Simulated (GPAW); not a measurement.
**Near-edge structure at the Te K edge of Te on a Se site in CdIn2Se4**

Aim: near-edge spectra at the defect, next to it and farther off in Te on a Se site in CdIn2Se4.

Method: X-ray absorption from dipole matrix elements to empty bands, plane-wave PAW PBE, in GPAW 26.7.0.

## Step 1: Starting point

The cell holds 14 atoms: 4 In, 2 Cd, 1 Te and 7 Se. Cell: a = 7.279 Å, b = 7.279 Å, c = 8.258 Å, α = 90.0°, β = 90.0°, γ = 69.1°. It derives from CdIn2Se4. Te on a Se site, neutral, in a 14-site supercell of CdIn2Se4.

As a file:

```xyz
14
Lattice="-2.9196 2.9196 5.9944 2.9196 -2.9196 5.9944 5.8393 5.8393 0.0000" Properties=species:S:1:pos:R:3 pbc="T T T"
In    2.9196    0.0000    2.9972
In    2.9295    5.8411    3.0060
In   -0.0015    2.9147    3.0119
In    5.8393    2.9196    2.9972
Cd    0.0197    0.0071    5.9599
Cd    2.9196    2.9196    0.0000
Te   -1.5550    1.6187    4.5453
Se    4.2394    1.5999    4.5866
Se    1.5999    1.5999    7.4021
Se    4.5195    4.5195    1.4077
Se    1.5999   -1.5999    4.5866
Se    1.5999    4.2394    4.5866
Se    1.3197    1.3197    1.4077
Se    4.2394    4.2394    7.4021
```

## Step 2: Relaxation

The cell was built by hand, so its atoms are relaxed first: near-edge features follow bond lengths closely.

The input, relax.py:

```python
import numpy as np
from ase import Atoms
from ase.parallel import parprint, paropen
from gpaw import GPAW, PW, FermiDirac, Mixer, MixerDif, setup_paths
from ase.optimize import BFGS

atoms = Atoms('In4Cd2TeSe7',
    cell=[[-2.91963597, 2.91963597, 5.99435028],
     [2.91963597, -2.91963597, 5.99435028],
     [5.83927194, 5.83927194, 0]],
    scaled_positions=[[0, 0.5, 0.25],
     [0.5000401, 0.0014288, 0.7510029],
     [0.5009458, 0.0015176, 0.2494488],
     [0, 0.5, 0.75],
     [0.4960432, 0.4982155, 0.0022948],
     [0, 0, 0.5],
     [0.6508822, 0.1073764, 0.0054568],
     [0.1565674, 0.6085921, 0.5],
     [0.6174202, 0.6174202, 0.2739877],
     [0.1174202, 0.1174202, 0.7739877],
     [0.1085921, 0.6565674, 0],
     [0.6085921, 0.1565674, 0.5],
     [0.1174202, 0.1174202, 0.2260123],
     [0.6174202, 0.6174202, 0.7260123]],
    pbc=True)
atoms.calc = GPAW(legacy_gpaw=True, mode=PW(400, force_complex_dtype=True), xc='PBE', setups={},
    kpts={'size': (3, 3, 2), 'gamma': True}, occupations=FermiDirac(0.08),
    charge=0, mixer=Mixer(0.1, 5, 50), maxiter=150,
    convergence={'density': 0.0001, 'eigenstates': 1e-6}, txt='relax.txt')
steps = []
opt = BFGS(atoms, logfile='-')
opt.attach(lambda: steps.append([atoms.get_potential_energy(), float(np.linalg.norm(atoms.get_forces(), axis=1).max())]))
done = opt.run(fmax=0.06, steps=35)
out = dict(done=bool(done), steps=steps, frac=atoms.get_scaled_positions().tolist())
import json
with paropen('out.json', 'w') as f:
    json.dump(out, f)
```

The run is started by

```sh
$ OMP_NUM_THREADS=1 mpirun -n 4 gpaw python relax.py
```

Numbers of over 12 decimals in the logs are rounded to 6 here.

The program printed:

```text
Input parameters:
  convergence: {density: 0.0001,
                eigenstates: 1e-06}
  kpts: {gamma: True,
         size: (3, 3, 2)}
  maxiter: 150
  mixer: {backend: pulay,
          beta: 0.1,
          method: separate,
          nmaxold: 5,
          weight: 50}
  mode: {ecut: 400.0,
         force_complex_dtype: True,
         name: pw}
  occupations: {fixmagmom: False,
                name: fermi-dirac,
[...]
Forces in eV/Ang:
[...]
12 Se    0.01426    0.01892   -0.00682
 13 Se    0.01987   -0.00277    0.00624
Step     Time          Energy          fmax
BFGS:    0 02:10:01      -46.835676        2.538073
BFGS:    1 02:10:32      -47.022055        1.866217
BFGS:    2 02:11:08      -47.261581        0.701416
BFGS:    3 02:11:39      -47.292261        0.352027
[...]
BFGS:   10 02:14:12      -47.340678        0.103659
BFGS:   11 02:14:30      -47.341626        0.056639
[key lines of the parts left out:]
Converged after 5 iterations.
Dipole moment: (-1.697843, 0.041922, -28.579670) |e|*Ang
Free energy:    -47.341626
Fermi level: 4.50145
```

The job ended after 5.4 min (4 MPI ranks of Arm Neoverse V1, shared host; peak memory 0.29 GiB).

In 11 steps the energy fell by 504 meV (energies extrapolated to zero smearing) and the largest force to 0.057 eV/Å. Atom 7 (Te; the text counts from 1, the script from 0) is among those that moved most, by 0.24 Å.

## Step 3: Ground state of the crystal

A plain self-consistent run shows whether there is a gap, which decides the set-up of the core-hole run.

The input, scf.py:

```python
import numpy as np
from ase import Atoms
from ase.parallel import parprint, paropen
from gpaw import GPAW, PW, FermiDirac, Mixer, MixerDif, setup_paths
from gpaw.test import gen
setup_paths.insert(0, '.')
gen('Te', name='nch1s', xcname='PBE', corehole=(1, 0, 0), write_xml=True)
from gpaw.mpi import world
world.barrier()

atoms = Atoms('In4Cd2TeSe7',
    cell=[[-2.91963597, 2.91963597, 5.99435028],
     [2.91963597, -2.91963597, 5.99435028],
     [5.83927194, 5.83927194, 0]],
    scaled_positions=[[0.9984066, 0.5003029, 0.2511276],
     [0.4967865, 0.9969965, 0.7439638],
     [0.496167, 0.9965989, 0.2584034],
     [0.9983444, 0.5002233, 0.7490055],
     [0.4950526, 0.5112197, 0.0007871],
     [0.9955131, 0.9990287, 0.5001982],
     [0.6851298, 0.1019593, 0.0015149],
     [0.1626355, 0.6069486, 0.5001768],
     [0.6144039, 0.6127381, 0.2819194],
     [0.1137123, 0.1157632, 0.7754863],
     [0.1039158, 0.6626728, 0.9999932],
     [0.6036476, 0.166719, 0.5011171],
     [0.1136143, 0.115682, 0.2248546],
     [0.6141752, 0.6130935, 0.7196775]],
    pbc=True)
atoms.calc = calc = GPAW(legacy_gpaw=True, mode=PW(400, force_complex_dtype=True), xc='PBE', setups={6: 'nch1s'},
    kpts={'size': (2, 2, 2), 'gamma': True}, occupations=FermiDirac(0.05),
    charge=0, mixer=Mixer(0.1, 5, 50), maxiter=150,
    convergence={'density': 0.0001, 'eigenstates': 1e-6}, txt='scf.txt')
energy = atoms.get_potential_energy() + calc.get_reference_energy()
ef = calc.get_fermi_level()
out = dict(energy=energy, fermi=ef, forces=atoms.get_forces().tolist())
parprint(f'all-electron energy {energy:.4f} eV, Fermi level {ef:.4f} eV')
ev = np.array([[calc.get_eigenvalues(k, s) for k in range(len(calc.get_ibz_k_points()))] for s in range(calc.get_number_of_spins())])
out['homo'], out['lumo'], out['counts'] = ev[ev < ef].max(), ev[ev > ef].min(), sorted(set((ev < ef).sum((0, 2)).tolist()))
out['filled'] = (ev[:, 0] < ef).sum(1).tolist()
import json
with paropen('out.json', 'w') as f:
    json.dump(out, f)
```

The run is started by

```sh
$ OMP_NUM_THREADS=1 mpirun -n 4 gpaw python scf.py
```

The program printed:

```text
Input parameters:
  convergence: {density: 0.0001,
                eigenstates: 1e-06}
  kpts: {gamma: True,
         size: (2, 2, 2)}
  maxiter: 150
  mixer: {backend: pulay,
          beta: 0.1,
          method: separate,
          nmaxold: 5,
          weight: 50}
  mode: {ecut: 400.0,
         force_complex_dtype: True,
         name: pw}
  occupations: {fixmagmom: False,
                name: fermi-dirac,
                width: 0.05}
  setups: {6: nch1s}
  xc: PBE

Initialize ...

[... PAW data sets ...]

Reference energy: -1591763.325145  # eV

Spin-paired calculation

[... convergence settings ...]
Symmetries present (total): 1
  [... symmetry matrices ...]

8 k-points: 2 x 2 x 2 Monkhorst-Pack grid + [1/4,1/4,1/4]
8 k-points in the irreducible part of the Brillouin zone
       k-points in crystal coordinates                weights
   0:     0.00000000    0.00000000    0.00000000          1/8
   1:     0.00000000    0.00000000    0.50000000          1/8
   2:     0.00000000    0.50000000    0.00000000          1/8
   3:     0.00000000    0.50000000    0.50000000          1/8
   4:     0.50000000    0.00000000    0.00000000          1/8
   5:     0.50000000    0.00000000    0.50000000          1/8
   6:     0.50000000    0.50000000    0.00000000          1/8
   7:     0.50000000    0.50000000    0.50000000          1/8

Wave functions: Plane wave expansion
  Cutoff energy: 400.000 eV
  Number of coefficients (min, max): 7396, 7470
  Pulay-stress correction: 0.000000 eV/Ang^3 (de/decut=0.000000)
  Using FFTW library
  Wavefunction extrapolation:
    Improved wavefunction reuse through dual PAW basis

Occupation numbers: Fermi-Dirac:
  width: 0.0500  # eV

Eigensolver
   Davidson(niter=2)

Densities:
  Coarse grid: 35*35*40 grid
  Fine grid: 70*70*80 grid
  Total Charge: 0.000000

Density mixing:
  Method: separate
  Backend: pulay
  Linear mixing parameter: 0.1
  old densities: 5
  Width of damping distribution: 1.1
  Damping of long wavelength oscillations: 50

[... Hamiltonian set-up ...]
Number of atoms: 14
Number of atomic orbitals: 86
Number of bands in calculation: 79
Number of valence electrons: 124
Bands to converge: occupied

... initialized

Initializing position-dependent things.

Density initialized from atomic densities
Creating initial wave functions:
  79 bands from LCAO basis set

                    Cd

                      In

             In            In
                        Se
                  In
                Se

                  Se            Se
        Te Cd         Se

                         Se
               Se

Atomic positions and initial magnetic moments

Positions:
   0 In     0.012121    2.920684    8.983790    ( 0.0000,  0.0000,  0.0000)
   1 In     5.804638    2.883776    8.954259    ( 0.0000,  0.0000,  0.0000)
   2 In     2.969967    0.047809    8.948162    ( 0.0000,  0.0000,  0.0000)
   3 In     2.919315    5.827979    8.982940    ( 0.0000,  0.0000,  0.0000)
   4 Cd     0.051798   -0.042606    6.031949    ( 0.0000,  0.0000,  0.0000)
   5 Cd     2.931058    2.910529   11.955982    ( 0.0000,  0.0000,  0.0000)
   6 Te    -1.693800    1.711491    4.718088    ( 0.0000,  0.0000,  0.0000)
[...]
11 Se     1.650487    4.201831    4.617847    ( 0.0000,  0.0000,  0.0000)
  12 Se     1.319024    1.306950    1.374482    ( 0.0000,  0.0000,  0.0000)
  13 Se     4.199234    4.205551    7.356678    ( 0.0000,  0.0000,  0.0000)

Unit cell:
           periodic     x           y           z      points  spacing
  1. axis:    yes   -2.919636    2.919636    5.994350    35     0.1943
  2. axis:    yes    2.919636   -2.919636    5.994350    35     0.1943
  3. axis:    yes    5.839272    5.839272    0.000000    40     0.2064

  Lengths:   7.278790   7.278790   8.257978
  Angles:   90.000000  90.000000  69.119183

Effective grid spacing dv^(1/3) = 0.2028

iter:   1   -49.140252
iter:   2   -48.271001   -1.95  -1.16
iter:   3   -47.225109   -1.63  -1.24
iter:   4   -47.208466   -2.86  -1.56
iter:   5   -47.202867c  -2.88  -1.79
iter:   6   -47.182976c  -3.52  -2.31
iter:   7   -47.182474c  -4.11  -2.57
iter:   8   -47.181136c  -4.87  -2.93
iter:   9   -47.180828c  -5.21  -3.15
iter:  10   -47.180842c  -6.47c -3.33
iter:  11   -47.180859c  -6.78c -3.45
iter:  12   -47.180879c  -6.64c -3.56
iter:  13   -47.180892c  -6.86c -3.77
iter:  14   -47.180893c  -7.19c -3.85
iter:  15   -47.180895c  -7.98c -4.01c

Converged after 15 iterations.

Dipole moment: (-1.698510, 0.042755, -28.546569) |e|*Ang

Energy contributions relative to reference atoms: (reference = -1591763.325145)

Kinetic:       +151.867098
Potential:     -142.267906
External:        +0.000000
XC:             -57.997947
Entropy (-ST):   -0.001120
Local:           +1.218420
SIC:             +0.000000
--------------------------
Free energy:    -47.181454
Extrapolated:   -47.180895

Showing only first 2 kpts
 Kpt  Band  Eigenvalues  Occupancy
  0    60      4.02440    1.99983
  0    61      4.19131    1.99515
  0    62      4.73931    0.01421
  0    63      5.58300    0.00000

  1    60      3.80769    2.00000
  1    61      4.22320    1.99085
  1    62      6.10260    0.00000
  1    63      6.11327    0.00000

Fermi level: 4.49231

Gap: 0.516 eV
Transition (v -> c):
  (s=0, k=1, n=61, [0.00, 0.00, 0.50]) -> (s=0, k=0, n=62, [0.00, 0.00, 0.00])
Direct/indirect transitions are different
Direct gap: 0.548 eV
Transition at: (s=0, k=0, n=61, [0.00, 0.00, 0.00])

Forces in eV/Ang:
  0 In    0.00603    0.00326   -0.00163
  1 In   -0.01591   -0.00900    0.01433
  2 In    0.01590    0.02113    0.03583
  3 In   -0.00161   -0.00218   -0.00688
  4 Cd   -0.00631    0.00380    0.01063
  5 Cd    0.02090   -0.01784   -0.02554
  6 Te    0.00503   -0.01743    0.04400
[...]
11 Se   -0.01512    0.00050   -0.05551
 12 Se    0.04304    0.05121    0.01398
 13 Se    0.02973    0.00567    0.01580
Scalar-relativistic atomic PBE calculation for Te (Tellurium, Z=52)
Core hole in 1s state (1s occupation: 2.0)
750 radial gridpoints.
|------------------------------------------------|
|------------------------------------------------|
[... the atom generator's iteration count ...]

Energy contributions:
-------------------------
Kinetic:    +7108.250787
XC:          -175.472212
Potential: -13723.711045
-------------------------
Total:      -6790.932470

state      eigenvalue         ekin         rmax
-----------------------------------------------
1s^2.0 : -1160.814298  1480.750456        0.018
2s^2.0 :  -178.080016   309.379001        0.101
2p^6.0 :  -160.017845   291.944121        0.081
3s^2.0 :   -35.440441    89.454795        0.293
3p^6.0 :   -29.546334    82.849566        0.286
3d^10.0:   -20.582915    75.521181        0.238
4s^2.0 :    -6.034797    24.833656        0.701
4p^6.0 :    -4.205216    21.277200        0.738
4d^10.0:    -1.530975    15.102676        0.811
5s^2.0 :    -0.554494     3.827682        1.795
5p^4.0 :    -0.218855     2.273928        2.171
-----------------------------------------------
(units: Bohr and Hartree)

Generating PAW setup
Kinetic energy of the core from tauc = 7310.467156876666
Cutoffs:
rc(s)=2.230
rc(p)=2.260
rc(d)=2.340
rc(vbar)=2.160
rc(comp)=2.160
rc(nct)=2.340

Kinetic energy of the core states: 7091.499712
Charge: 0.0
Core electrons: 46.0
Valence electrons: 6.0
Pseudo-core charge: 1.877763
Shape function alpha=2.143
Pseudo-electron charge 8.550409
state    eigenvalue         norm
--------------------------------
5s(2) :    -0.554494     1.250797
*s    :     0.445506
5p(4) :    -0.218855     1.042763
*p    :     0.781145
*d    :     0.000000
--------------------------------

Diagonalizing with gridspacing h=0.050

state   all-electron     PAW
-------------------------------
5s:      -0.554494    -0.557554
5p:      -0.218855    -0.220050
*d:                    0.032254
*f:                    0.070321
-------------------------------
all-electron energy -1591810.5060 eV, Fermi level 4.4923 eV
```

Wall time 45 s (4 MPI ranks); peak memory 0.32 GiB; 3 min of CPU time.

The mesh shows a gap of 0.52 eV. The excited electron is kept all the same, which keeps the cell neutral.

## Step 4: Cell without a hole, the energy reference

The photon energy needs a difference of total energies, so the cell and mesh of the coming hole run are first run without a hole.

Edit scf.py of step 3 so:

```diff
@@ -30,3 +30,3 @@
 atoms.calc = calc = GPAW(legacy_gpaw=True, mode=PW(400, force_complex_dtype=True), xc='PBE', setups={6: 'nch1s'},
-    kpts={'size': (2, 2, 2), 'gamma': True}, occupations=FermiDirac(0.05),
+    kpts={'size': (2, 2, 2), 'gamma': True}, occupations=FermiDirac(0.02),
     charge=0, mixer=Mixer(0.1, 5, 50), maxiter=150,
```

The program printed:

```text
Input parameters:
  convergence: {density: 0.0001,
                eigenstates: 1e-06}
  kpts: {gamma: True,
         size: (2, 2, 2)}
  maxiter: 150
  mixer: {backend: pulay,
          beta: 0.1,
          method: separate,
          nmaxold: 5,
          weight: 50}
  mode: {ecut: 400.0,
         force_complex_dtype: True,
         name: pw}
  occupations: {fixmagmom: False,
                name: fermi-dirac,
[...]
5s(2) :    -0.554494     1.250797
*s    :     0.445506
5p(4) :    -0.218855     1.042763
*p    :     0.781145
*d    :     0.000000
--------------------------------

Diagonalizing with gridspacing h=0.050

state   all-electron     PAW
-------------------------------
5s:      -0.554494    -0.557554
5p:      -0.218855    -0.220050
*d:                    0.032254
*f:                    0.070321
-------------------------------
all-electron energy -1591810.5064 eV, Fermi level 4.4835 eV
[key lines of the parts left out:]
Converged after 15 iterations.
Dipole moment: (-1.698171, 0.042435, -28.546380) |e|*Ang
Free energy:    -47.181275
Fermi level: 4.48354
```

Elapsed: 45 s, on 4 MPI ranks; peak memory 0.32 GiB; 3 min of CPU time.

Reference energy: -1591810.506 eV with the cores included.

[end of part 1 of 3]

[Banner, clock and machine lines of the logs are left out without a mark of their own.]

[Logs are printed without paths, hosts, clocks, repeated set-up lines and the standing remarks that a program may print on its own settings, such as how far it seeks lower states.]

[Hosts, paths, dates, database ids (printed as entryN), source tags and the programs' standing remarks are cut or masked in the printed files.]

[Lists of maxima count a maximum above −3 eV only where it reaches 4 % of the highest in the window and stands out from its surroundings by 2 % of it (1.5 % where it reaches 55 %); shoulders and weaker maxima are passed over, and of the rest the first, up to two pre-edge ones and the few strongest are named.]
